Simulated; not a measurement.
# Band gap of PtSe2 (layers cut from the bulk crystal) from density functionals to GW, part 2 of 2

What gap does each level of theory give for PtSe2 (layers cut from the bulk crystal), and in what time?

Density functionals, hybrids and G0W0, plane waves, PAW. Known limits of the many-body steps: finite bands, screening cutoff and k mesh; no spin-orbit coupling in G0W0; no spin polarisation; screening cutoff under 40 eV in some runs.

So far. Step 2 (PBE on the 6×6×1 mesh): Over mesh and path the gap is 1.385 eV, from k = (0.033, 0.033, 0.000) to k = (0.250, 0.000, 0.000). The least direct gap found is 1.579 eV, at k = (0.200, 0.000, 0.000). On the 6×6×1 mesh alone the same run gives 1.641 eV, so that mesh misses an edge of PBE: 1.641 − 1.385 = +0.256 eV. The program's warnings for this run: xc potential rough in thin density.

### Step 4. HSE06 on the 6×6×1 mesh

HSE06 mixes in a quarter of exact exchange at short range.

This step: DFT, HSE06, plane waves, PAW.

Contents of input.yaml:

```yaml
crystal:
  lattice:
    - [3.7096730211, 0.0, 0.0]
    - [-1.8548365106, 3.212671076, 0.0]
    - [0.0, 0.0, 28.5]
  atoms:
    - { symbol: Se, position: [0.6666666667, 0.3333333333, 0.4536101987] }
    - { symbol: Pt, position: [0.0, 0.0, 0.5] }
    - { symbol: Se, position: [0.3333333333, 0.6666666667, 0.5463898013] }
  periodic: [true, true, false]
kpoints:
  mp_grid: { grid: [6, 6, 1] }
  band_path:
    path:
      - [0.0, 0.0, 0.0]
      - [0.5, 0.0, 0.0]
      - [0.3333333333, 0.3333333333, 0.0]
      - [0.0333333333, 0.0333333333, 0.0]
      - [0.25, 0.0, 0.0]
      - [0.2, 0.0, 0.0]
    npoints: 1
hamiltonian:
  xc: hse06
scf:
  occupations: { method: fixed }
  n_extra_bands: 5
output:
  eigenvalues: true
```

Started as:

```console
$ dft run input.yaml --threads 3 --pin off --max-ram 92160MiB --backend cuda --events-out ev --progress --plain --runs-dir out --devices 1 --max-vram 13GiB
```

Numbers of over 12 decimals in the logs are rounded to 6 here.

Output:

```text
[...]
GPUs: using 1 of 1 available (devices: 1).
[...]
davidson cushion auto → on  (no smearing: the cushion is to keep the highest requested band from converging to the state above it; pin scf.eigensolver.cushion to override)
[...]
GPU FFT provider: cuFFT
GPU libraries: cuBLAS 13.8.2, cuFFT 12.4.0, cuSOLVER 12.3.4
Crystal: 3 atoms, lattice volume = 339.662 Å³
Basis set: ecut = 420 eV, 6671 PW (Γ)
[...]
k-point 0: bands = [... 21 lower, -7.9287, -6.8119, -6.1271, -6.1271, -2.5057, -2.5057, -0.8674, -0.3128, ... 1 higher]
  k-point 1: bands = [... 21 lower, -8.6047, -6.5915, -6.4032, -6.2913, -3.9269, -2.8190, -0.1584, 0.0826, ... 1 higher]
  k-point 2: bands = [... 21 lower, -9.0298, -7.8883, -7.2109, -6.9411, -3.7379, -2.8575, -0.3075, 1.1005, ... 1 higher]
  k-point 6: bands = [... 21 lower, -9.5591, -8.6678, -7.6011, -7.6011, -3.7145, -3.7145, 0.9189, 2.8309, ... 1 higher]
  the weakly bound empty levels are not read free of the cell's end (exact_exchange)
[key lines of the parts left out:]
Free energy (F): -23467.596751 eV
Fermi energy:    -6.127085 eV
```

Elapsed: 20 s, on 1 × NVIDIA H100 80GB HBM3 (shared by 6 runs) with 3 threads of AMD EPYC 7R13 (Zen 3), shared host; peak memory 1.6 GiB.

Numbers from this step:

| Quantity | Value |
| --- | --- |
| gap | 1.949 eV |
| valence top at | Γ |
| conduction bottom at | k = (0.250, 0.000, 0.000) |
| least direct gap | 2.243 eV |
| ionisation potential (top face) | 6.127 eV |
| electron affinity (top face) | 4.178 eV |
| exact-exchange fraction | 0.25 |

Over mesh and listed points the gap is 1.949 eV, from k = Γ to k = (0.250, 0.000, 0.000). The least direct gap found is 2.243 eV, at k = (0.200, 0.000, 0.000). On the 6×6×1 mesh alone the same run gives 2.200 eV, so that mesh misses an edge of HSE06: 2.200 − 1.949 = +0.251 eV. HSE06 against PBE: 1.949 − 1.385 = +0.564 eV. Mesh, set of files and cutoff are the same, but the valence top lies at another k point, so this need not be the shift of one pair of states.

### Step 5. G0W0@PBE, 6×6×1 mesh, 451 empty bands, screening to 70 eV

G0W0 replaces the xc potential by a self-energy built once from the orbitals of the start. Levels are corrected in the window of bands that the input names, at points of the mesh.

This step: G0W0 on PBE, plane waves, PAW.

Contents of input.yaml:

```yaml
crystal:
  lattice:
    - [3.7096730211, 0.0, 0.0]
    - [-1.8548365106, 3.212671076, 0.0]
    - [0.0, 0.0, 28.5]
  atoms:
    - { symbol: Se, position: [0.6666666667, 0.3333333333, 0.4536101987] }
    - { symbol: Pt, position: [0.0, 0.0, 0.5] }
    - { symbol: Se, position: [0.3333333333, 0.6666666667, 0.5463898013] }
  periodic: [true, true, false]
kpoints:
  mp_grid: { grid: [6, 6, 1] }
hamiltonian:
  xc: pbe
scf:
  occupations: { method: fixed }
  convergence: { dr2_threshold: 1.0e-10 }
gw:
  n_empty_bands: 451
  ecut_chi: 70.0
  qp_bands: [v2, c2]
  qp_kpoints: band_edges
  screening: { model: contour_deformation }
```

Output:

```text
GPUs: using 1 of 1 available (devices: 1).
[...]
GPU FFT provider: cuFFT
GPU libraries: cuBLAS 13.8.2, cuFFT 12.4.0, cuSOLVER 12.3.4
Crystal: 3 atoms, lattice volume = 339.662 Å³
Basis set: ecut = 420 eV, 6671 PW (Γ)
Bands: 30, of which v1, the nominal top of the filled ones, is band 25 counted from 1 (24 counted from 0)
Symmetry: 12 space group operations
[...]
k-points: 7 of 36
[...]
1    27     -3.0202   -16.3351    -3.0097   -19.9201  0.6897    -2.4181    -2.4449  root
[...]
6    24     -6.6466   -25.2057     3.4472   -21.4392  0.6878    -6.9713    -6.9659  root
     6    25     -6.6466   -25.2057     3.4472   -21.4392  0.6878    -6.9713    -6.9659  root
     6    26     -3.8840   -15.8173    -2.8777   -19.2469  0.7094    -3.3184    -3.3321  root
     6    27     -3.8840   -15.8173    -2.8777   -19.2469  0.7094    -3.3184    -3.3321  root
[key lines of the parts left out:]
SCF converged after 9 iterations
Free energy (F): -23462.350236 eV
Fermi energy:    -5.668929 eV
```

The job ended after 23 s (1 × NVIDIA H100 80GB HBM3 (shared by 6 runs) with 3 threads; peak memory 1.8 GiB; 37 s of CPU time).

Numbers from this step:

```yaml
bands_summed: 476
plane_waves_in_the_screening_matrix: 477
g0w0_gap_over_the_corrected_points: 2.470 eV
k_of_the_valence_top: 0, 0, 0
k_of_the_conduction_bottom: 0, 0.1667, 0
starting_gap_on_the_mesh: 1.641 eV
z_at_the_valence_top: 0.7122
z_at_the_conduction_bottom: 0.7203
least_direct_g0w0_gap_over_the_corrected_points: 2.541 eV
```

Over 6 of 7 irreducible mesh points the G0W0 gap is 2.470 eV, from k = Γ to k = (0.000, 0.167, 0.000). The PBE gap of this run on the mesh is 1.641 eV. The two states that bound the G0W0 gap lie that far apart at the start, so the correction of the gap is 2.470 − 1.641 = +0.829 eV.

### Step 6. Gap and time by level

Each gap is the least one over the points named; times are wall times on shared hosts, not benchmarks. A G0W0 time includes the run's own self-consistent start. Runs with listed points see these and the mesh alone, so an edge that moves elsewhere is missed. Rows marked * are further runs, not shown as steps, whose inputs differ from the G0W0 step on the same start in the columns given; solver thresholds can differ too.

```csv
level,mesh,"files, cutoff","bands summed, screening",points,gap (eV),valence top,conduction bottom,least direct gap (eV),time
PBE,6×6×1,"soft_2 PAW, 420 eV",-,mesh and path,1.385,"(0.033, 0.033, 0.000)","(0.250, 0.000, 0.000)",1.579,8.6 s
PBE+SOC,6×6×1,"soft_2 PAW, 420 eV",-,mesh and listed points,1.209,Γ,"(0.250, 0.000, 0.000)",1.432,7.8 s
HSE06,6×6×1,"soft_2 PAW, 420 eV",-,mesh and listed points,1.949,Γ,"(0.250, 0.000, 0.000)",2.243,20 s
G0W0@PBE*,6×6×1,"soft_2 PAW, 420 eV","205, 38 eV",6 of 7 irreducible mesh points,2.390,Γ,"(0.000, 0.167, 0.000)",2.473,14 s
G0W0@PBE,6×6×1,"soft_2 PAW, 420 eV","476, 70 eV",6 of 7 irreducible mesh points,2.470,Γ,"(0.000, 0.167, 0.000)",2.541,23 s
```

### Step 7. Summary of results

- PBE, over mesh and path: 1.385 eV
- PBE+SOC, over mesh and listed points: 1.209 eV
- HSE06, over mesh and listed points: 1.949 eV
- G0W0@PBE (476 bands, 6×6×1), over 6 of 7 irreducible mesh points: 2.470 eV
- known limits: finite bands, screening cutoff and k mesh; no spin-orbit coupling in G0W0; no spin polarisation; screening cutoff under 40 eV in some runs

**Reading.** The rows run from 1.209 eV (PBE+SOC) to 2.470 eV (G0W0@PBE (476 bands, 6×6×1)). They differ in bands and screening cutoff of G0W0 and the points over which the gap was sought as well as in level, so only pairs that share these are like for like. G0W0@PBE (476 bands, 6×6×1) moves the gap of its own start on the mesh by 2.470 − 1.641 = +0.829 eV, between the same two levels. Over mesh and path, PBE puts the valence top at k = (0.033, 0.033, 0.000) and conduction bottom at k = (0.250, 0.000, 0.000), where no G0W0 correction was computed. The G0W0 gap over the whole zone is therefore not known from this run; at its settings it can only be equal to or under the 2.470 eV found, and no correction is carried over from another point. For the start itself the gap is 1.385 eV over mesh and path and 1.641 eV on the mesh of the G0W0 run. What spin-orbit coupling does to the G0W0 levels was not computed, so no sum with the G0W0 gap is formed. For G0W0@PBE: from 205 bands and 38 eV to 476 bands and 70 eV the gap moves by 2.470 − 2.390 = +0.080 eV; bands and screening cutoff rise together, so their parts are not told apart. Two runs can't test a law of convergence, so the limit is not known. The G0W0 runs are scalar-relativistic. The runs have no spin polarisation, and the cell holds Pt; whether a magnetic state lies lower is not shown here. Where d states form a band edge, one-shot GW is known to depend on its start; the orbital character of the edges was not analysed here. No pair of G0W0 runs that differ in the mesh alone is shown (6×6×1 is a supercell whose nearest images lie 22 Å apart), so the error from the mesh is not known here. G0W0 is shown with one set of atomic data (soft_2 PAW), so the error from the files is not known here. A screening cutoff under 40 eV is crude: G0W0@PBE with 205 bands at 38 eV.

[Paths, hosts, dates, memory and timing lines, banners, echoed tables and standing remarks are left out of the program output.]

[Logs are printed without paths, hosts, clocks, repeated set-up lines and the standing remarks that a program may print on its own settings, such as how far it seeks lower states.]

[Runs of the session that timed out or met a known fault of the program may be left out.]

[Cells called generated may have been cut or substituted from an entry of the Crystallography Open Database or the Materials Project.]

[Hosts, paths, dates, database ids (printed as entryN), source tags and the programs' standing remarks are cut or masked in the printed files.]
